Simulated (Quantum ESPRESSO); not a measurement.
# Energy-loss spectra of BeSe at finite momentum, part 2 of 2

What would EELS show for BeSe at finite q? The cell comes from an older database entry, whose edges can differ from later determinations, mostly by under a per cent.

Quantum ESPRESSO 7.5; DFT, PBE, plane waves with norm-conserving potentials (PseudoDojo), scalar-relativistic, Liouville-Lanczos linear response at finite momentum transfer.

So far. Step 2 (Ground state): There is a gap, 2.54 eV on this mesh (points off the mesh can give less).

The database entry behind the starting cell differs from later determinations by our own check (about 1.3 % short), so it need not match the best structure at ambient conditions.

## 4. Loss function, TDDFT (continued)

|q| = 0.30 Å⁻¹. The momentum lies along (1.00, 0.00, 0.00); sum at mesh points, not converged in k. Loss function −Im 1/ε(q,E), q = 0.30 Å⁻¹ against energy loss; read off at these points:

| energy loss (eV) | loss function −Im 1/ε(q,E), q = 0.30 Å⁻¹ |
| --- | --- |
| 0.0 | 0 |
| 1.0 | 0.00155 |
| 2.0 | 0.00318 |
| 3.0 | 0.00501 |
| 4.0 | 0.00718 |
| 5.0 | 0.00996 |
| 6.0 | 0.0139 |
| 7.0 | 0.0205 |
| 8.0 | 0.0383 |
| 9.0 | 0.147 |
| 10.0 | 0.245 |
| 11.0 | 0.319 |
| 12.0 | 0.395 |
| 13.0 | 0.488 |
| 14.0 | 0.613 |
| 15.0 | 0.793 |
| 16.0 | 1.07 |
| 17.0 | 1.49 |
| 18.0 | 2.11 |
| 19.0 | 2.81 |
| 19.8 | 3.06 |
| 20.0 | 3.03 |
| 21.0 | 2.45 |
| 22.0 | 1.67 |
| 23.0 | 1.11 |
| 24.0 | 0.753 |
| 25.0 | 0.537 |
| 26.0 | 0.399 |
| 27.0 | 0.308 |
| 28.0 | 0.245 |
| 29.0 | 0.200 |
| 30.0 | 0.166 |
| 31.0 | 0.139 |
| 32.0 | 0.118 |
| 33.0 | 0.101 |
| 34.0 | 0.0871 |
| 35.0 | 0.0754 |
| 36.0 | 0.0656 |
| 37.0 | 0.0574 |
| 38.0 | 0.0505 |
| 39.0 | 0.0447 |
| 40.0 | 0.0399 |

The loss function −Im 1/ε(q,E), q = 0.30 Å⁻¹ has its highest peak at 19.8 eV.

## 5. Loss function, RPA

At finite momentum transfer the loss function −Im 1/ε shows plasmons and single-particle transitions.

Contents of eels.in:

```
&lr_input
  prefix = 'x'
  outdir = './tmp'
  restart = .false.
/
&lr_control
  calculator = 'lanczos'
  itermax = 300
  q1 = 0.17117
  q2 = 0.0
  q3 = 0.0
  approximation = 'RPA_with_CLFE'
  pseudo_hermitian = .true.
/
```

Contents of spectrum.in:

```
&lr_input
  prefix = 'x'
  outdir = './tmp'
  eels = .true.
  itermax0 = 300
  itermax = 20000
  extrapolation = 'osc'
  epsil = 0.02205
  units = 1
  start = 0.0
  end = 40
  increment = 0.08
/
```

The run is started by

```console
> mpirun -n 4 turbo_eels.x -nk 4 -in eels.in
> turbo_spectrum.x -in spectrum.in
```

The log of the run:

```text
[banner, memory and clock lines left out]

     IMPORTANT: XC functional enforced from input :
     Exchange-correlation= PBE
                           (   1   4   3   4   0   0   0)
     Any further DFT definition will be discarded

     G-vector sticks info

     I. Timrov, N. Vast, R. Gebauer, and S. Baroni,
     Electron energy loss and inelastic x-ray scattering cross sections
     from time-dependent density-functional perturbation theory
     Phys. Rev. B 88, 064301 (2013); ibid. 91, 139901 (2015).

     I. Timrov, N. Vast, R. Gebauer, and S. Baroni,
[...]
Lanczos iteration:    299
     alpha(00000299)=  0.000000
     beta (00000299)= 47.952697
     gamma(00000299)= 47.952697
     z1=       1  0.000000000000000E+00  0.000000000000000E+00

     Lanczos iteration:    300
     alpha(00000300)=  0.000000
     beta (00000300)= 48.351455
     gamma(00000300)= 48.351455
     z1=       1 -0.362033582614519E-02 -0.139572915907932E-13
     End of Lanczos iterations

     Finished linear response calculation...

                                        0.00s GPU  (     150 calls)
                                        0.00s GPU  (    6150 calls)

     US routines

     EELS routines
                                        0.00s GPU  (     150 calls)
```

Elapsed: 8 min, on 4 MPI ranks of Arm Neoverse V1, shared host; peak memory 0.28 GiB.

Read-outs, printed or worked out from the files:

- f-sum rule violated by: 66.96 %
- centre of weight of the strongest loss peak in the window: 19.77 eV

|q| = 0.30 Å⁻¹. The momentum lies along (1.00, 0.00, 0.00); sum at mesh points, not converged in k. The loss function −Im 1/ε(q,E), q = 0.30 Å⁻¹ by energy loss; read off at these points:

| energy loss (eV) | loss function −Im 1/ε(q,E), q = 0.30 Å⁻¹ |
| --- | --- |
| 0.0 | 0 |
| 1.0 | 0.00152 |
| 2.0 | 0.00312 |
| 3.0 | 0.00492 |
| 4.0 | 0.00707 |
| 5.0 | 0.00983 |
| 6.0 | 0.0138 |
| 7.0 | 0.0206 |
| 8.0 | 0.0395 |
| 9.0 | 0.155 |
| 10.0 | 0.252 |
| 11.0 | 0.325 |
| 12.0 | 0.400 |
| 13.0 | 0.491 |
| 14.0 | 0.614 |
| 15.0 | 0.788 |
| 16.0 | 1.05 |
| 17.0 | 1.43 |
| 18.0 | 1.96 |
| 19.0 | 2.52 |
| 19.8 | 2.73 |
| 20.0 | 2.72 |
| 21.0 | 2.31 |
| 22.0 | 1.68 |
| 23.0 | 1.16 |
| 24.0 | 0.817 |
| 25.0 | 0.594 |
| 26.0 | 0.448 |
| 27.0 | 0.350 |
| 28.0 | 0.281 |
| 29.0 | 0.232 |
| 30.0 | 0.196 |
| 31.0 | 0.167 |
| 32.0 | 0.145 |
| 33.0 | 0.126 |
| 34.0 | 0.110 |
| 35.0 | 0.0966 |
| 36.0 | 0.0847 |
| 37.0 | 0.0744 |
| 38.0 | 0.0654 |
| 39.0 | 0.0576 |
| 40.0 | 0.0509 |

The centre of weight of the strongest loss peak goes from 19.7 to 19.8 eV, at about the same cost.

## 6. Results

| Quantity | Value |
| --- | --- |
| centre of weight of the strongest loss peak in the window (loss function, TDDFT, q = 0.30 per Å) | 19.7 eV |
| centre of weight of the strongest loss peak in the window (loss function, RPA, q = 0.30 per Å) | 19.8 eV |

In words: The centre of weight of the loss peak changes by under 1 % in “loss function, RPA”. At q = 0.30 Å⁻¹ the loss function has distinct maxima near 19.8 eV. Heights and fine structure depend on the k-mesh and the broadening typed, and on the length of the Lanczos chain. The window ends at 40 eV, and stronger loss can lie above it. Excitons are missing, and the PBE gap shifts the onset of loss.

[Machine, clock, banner and «Message from routine» lines are left out of the logs.]

[Logs are printed without paths, hosts, clocks, repeated set-up lines and the standing remarks that a program may print on its own settings, such as how far it seeks lower states.]

[Hosts, paths, dates, database ids (printed as entryN), source tags and the programs' standing remarks are cut or masked in the printed files.]
